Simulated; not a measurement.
# Angle-resolved view of monolayer PrSbTe, part 4 of 4

How far below the vacuum do the levels of monolayer PrSbTe lie, and where along the normal do they sit? Spin–orbit coupling is left out of the bands unless a step names it.

DFT, LDA+U, plane-wave PAW, default files, scalar-relativistic.

So far, gap on the k-mesh (eV): step 3 (relaxing the atoms) 0.151.

In doubt: a part-filled 4f shell, where there is one, can sit in one of many states, so energies may not be the lowest and differences between runs may mislead; derivatives with an open 4f shell can jump between states, which bears on forces and vibrations.

**4. Bands by layer (continued)**

How the area divides among the shells (%):

| shell | 21.2 eV | 150 eV | 1486.7 eV | 2984.3 eV | 5950 eV |
| --- | --- | --- | --- | --- | --- |
| Te 5s | 0.3 | 9.5 | 3.6 | 5.5 | 9.1 |
| Te 5p | 55.7 | 6.0 | 6.3 | 8.3 | 9.9 |
| Pr 5p | 0.0 | 8.5 | 18.4 | 27.6 | 37.5 |
| Pr 5d | 25.1 | 0.2 | 2.3 | 2.0 | 1.4 |
| Pr 4f | 4.9 | 71.3 | 3.7 | 1.4 | 0.4 |
| Sb 5s | 0.0 | 1.8 | 2.4 | 4.0 | 7.0 |
| Sb 5p | 13.8 | 0.8 | 3.0 | 4.3 | 5.4 |
| Sb 4d | 0.0 | 1.6 | 60.1 | 46.6 | 28.7 |

Cross sections used, in Mb an electron:

| shell | 21.2 eV | 150 eV | 1486.7 eV | 2984.3 eV | 5950 eV |
| --- | --- | --- | --- | --- | --- |
| Te 5s | 0.034 | 0.027 | 8.4e-4 | 2.4e-4 | 6.2e-5 |
| Te 5p | 1.4 | 0.013 | 6.2e-4 | 1.5e-4 | 3.1e-5 |
| Pr 5p | - | 0.031 | 0.0016 | 4.1e-4 | 8.9e-5 |
| Pr 5d | 2.7 | 0.0057 | 5.3e-4 | 8.7e-5 | 1.1e-5 |
| Pr 4f | 0.48 | 0.57 | 0.0012 | 8.1e-5 | 4.4e-6 |
| Sb 5s | 0.016 | 0.023 | 7.3e-4 | 2.0e-4 | 5.3e-5 |
| Sb 5p | 0.97 | 0.010 | 5.0e-4 | 1.2e-4 | 2.4e-5 |
| Sb 4d | - | 0.035 | 0.0043 | 5.9e-4 | 6.1e-5 |

Regions along c: top from 12.4 to 18.7 Å, middle from 9.9 to 12.4 Å.

States with weight above 0.08 nearest the zero at M of the zone, within the window kept, -8.0 to 2.2 eV (levels that the program groups as degenerate share a row):

| E (eV) | weight, total | weight, top | weight, middle | spin |
| --- | --- | --- | --- | --- |
| -3.75 | 2.00 | 1.00 | 0.01 | up |
| -2.45 | 2.00 | 0.91 | 0.17 | up |
| -2.40 | 2.00 | 0.91 | 0.19 | down |
| -2.33 | 2.00 | 1.00 | 0.01 | up |
| -2.27 | 2.00 | 1.00 | 0.01 | down |
| -1.65 | 2.00 | 0.55 | 0.91 | up |
| -1.59 | 2.00 | 0.54 | 0.92 | down |
| -1.32 | 2.00 | 0.94 | 0.12 | up |
| -1.30 | 2.00 | 0.94 | 0.11 | down |
| 2.11 | 2.00 | 0.95 | 0.10 | up |

States with weight above 0.08 nearest the zero at Γ of the zone, within the window kept, -8.0 to 2.2 eV (levels that the program groups as degenerate share a row):

| E (eV) | weight, total | weight, top | weight, middle | spin |
| --- | --- | --- | --- | --- |
| -1.51 | 1.00 | 0.38 | 0.24 | up |
| -1.45 | 1.00 | 0.38 | 0.24 | down |
| -1.02 | 1.00 | 0.40 | 0.21 | up |
| -0.85 | 1.00 | 0.39 | 0.23 | down |
| -0.64 | 2.00 | 0.98 | 0.04 | up |
| -0.62 | 2.00 | 0.99 | 0.03 | down |
| -0.56 | 2.00 | 0.99 | 0.02 | down |
| -0.53 | 2.00 | 0.98 | 0.04 | up |
| 0.43 | 1.00 | 0.47 | 0.06 | up |
| 0.68 | 1.00 | 0.47 | 0.06 | down |

States with weight above 0.08 nearest the zero at X of the zone, within the window kept, -8.0 to 2.2 eV (levels that the program groups as degenerate share a row):

| E (eV) | weight, total | weight, top | weight, middle | spin |
| --- | --- | --- | --- | --- |
| -2.04 | 2.00 | 0.69 | 0.61 | up |
| -1.99 | 2.00 | 0.70 | 0.59 | down |
| -1.76 | 2.00 | 0.90 | 0.21 | up |
| -1.72 | 2.00 | 0.88 | 0.24 | down |
| -0.69 | 2.00 | 0.27 | 1.46 | down |
| -0.69 | 2.00 | 0.28 | 1.43 | up |
| -0.47 | 2.00 | 0.68 | 0.65 | up |
| -0.45 | 2.00 | 0.69 | 0.62 | down |
| 0.01 | 2.00 | 0.49 | 1.02 | up |
| 0.07 | 2.00 | 0.43 | 1.15 | down |

The largest force component on a free atom is 0.160 eV/Å. The relaxation held a dispersion term that this run leaves out, so the two needn't agree; the term doesn't enter the levels. At the Fermi level the DOS is 1.51 states/eV a cell, and on the broadened curves Sb 5p holds 51 % of the total there.

**5. Other settings**

This step: DFT, LDA+U, plane-wave PAW, default files, scalar-relativistic; changed: scf.algorithm = "direct_min", scf.occupations.method = "tetrahedron".

Other settings are tried.

input.yaml

```yaml
crystal:
  lattice:
    - [4.1518539001, 0.0, 0.0]
    - [0.0, 4.1518539001, 0.0]
    - [0.0, 0.0, 22.247606715]
  atoms:
    - { symbol: Te, position: [0.0, 0.5, 0.6616329533] }
    - { symbol: Pr, position: [0.5, 0.0, 0.6145700899], spin: 2.0 }
    - { symbol: Sb, position: [0.5, 0.5, 0.5] }
    - { symbol: Sb, position: [0.0, 0.0, 0.5] }
    - { symbol: Pr, position: [0.0, 0.5, 0.3854299101], spin: 2.0 }
    - { symbol: Te, position: [0.5, 0.0, 0.3383670467] }
magnetization:
  spin_polarized: true
kpoints:
  mp_grid: { grid: [10, 10, 1] }
scf:
  occupations: { method: tetrahedron }
  n_extra_bands: 11
  algorithm: direct_min
hamiltonian:
  xc: lda
  pseudopotentials: { kind: paw }
  hubbard:
    projectors: ortho-atomic
    sites: [{ species: Pr, l: f, u_eff: 6 }]
output:
  forces: true
  write_potential: true
  volumetric_format: []
  dos:
    projected: true
    de: 0.05
    e_range: [-30, 12]
    method: { smearing: { sigma: 0.15, scheme: gaussian } }
```

Command:

```console
dft run input.yaml --threads 4 --pin off --max-ram 14336MiB --backend cpu --events-out ev --progress --plain --runs-dir out
```

Numbers of over 12 decimals in the logs are rounded to 6 here.

Log:

```text
Error: inconsistent input (scf.algorithm, scf.occupations.method): direct minimisation with tetrahedron occupations — the free energy that is minimised is that of smeared or fixed occupations, and a tetrahedron fill has neither; use a smearing scheme or fixed occupations, or the default algorithm without scf.convergence.dm_fallback
```

The job ended after 0.02 s (4 threads of Arm Neoverse V1, shared host; peak memory 0.031 GiB).

The run ended with an error.

The program's message: “Error: inconsistent input (scf.algorithm, scf.occupations.method): direct minimisation with tetrahedron occupations — the free energy that is minimised is that of smeared or fixed occupations, and a t …”

**6. What came out**

| Quantity | Value |
| --- | --- |
| work function | 5.45 eV |

**Reading.** The Fermi level of monolayer PrSbTe lies 5.45 eV below the vacuum. At 21.2 eV the valence spectrum has its highest listed peaks within 10.8 eV at 1.8 eV (Te 5p) and 3.6 eV (mixed, Pr 4f leading). At 1486.7 eV the valence spectrum has its highest listed peaks within 13 eV at 0.8 eV (Te 5p), 1.8 eV (Te 5p), 3.7 eV (Pr 4f) and 9.9 eV (Te 5s), and the deeper Sb 4d line at 28.6 eV is higher still (without the spin–orbit splitting that a measurement shows). The shell named is the one with most of the intensity, cross sections included, not always the one with most states there. The state is magnetic, reached from one typed start. The structure comes from a computed Materials Project entry, not from a measurement. Band theory can't give the multiplets or the screened and unscreened peaks that open f shells show in photoemission, so the f part is a rough guide. Small or evenly spaced maxima in the DOS and spectra can be ripples of the k-mesh. Spin–orbit coupling is left out, which matters for the heavy atoms here.

[Logs are printed without paths, hosts, clocks, repeated set-up lines and the standing remarks that a program may print on its own settings, such as how far it seeks lower states.]

[Hosts, paths, dates, database ids (printed as entryN), source tags and the programs' standing remarks are cut or masked in the printed files.]

[Maps of the electrostatic potential energy from the program leave out the sawtooth potential of an applied field or a dipole correction, so their vacuum need not be flat; work functions include it.]
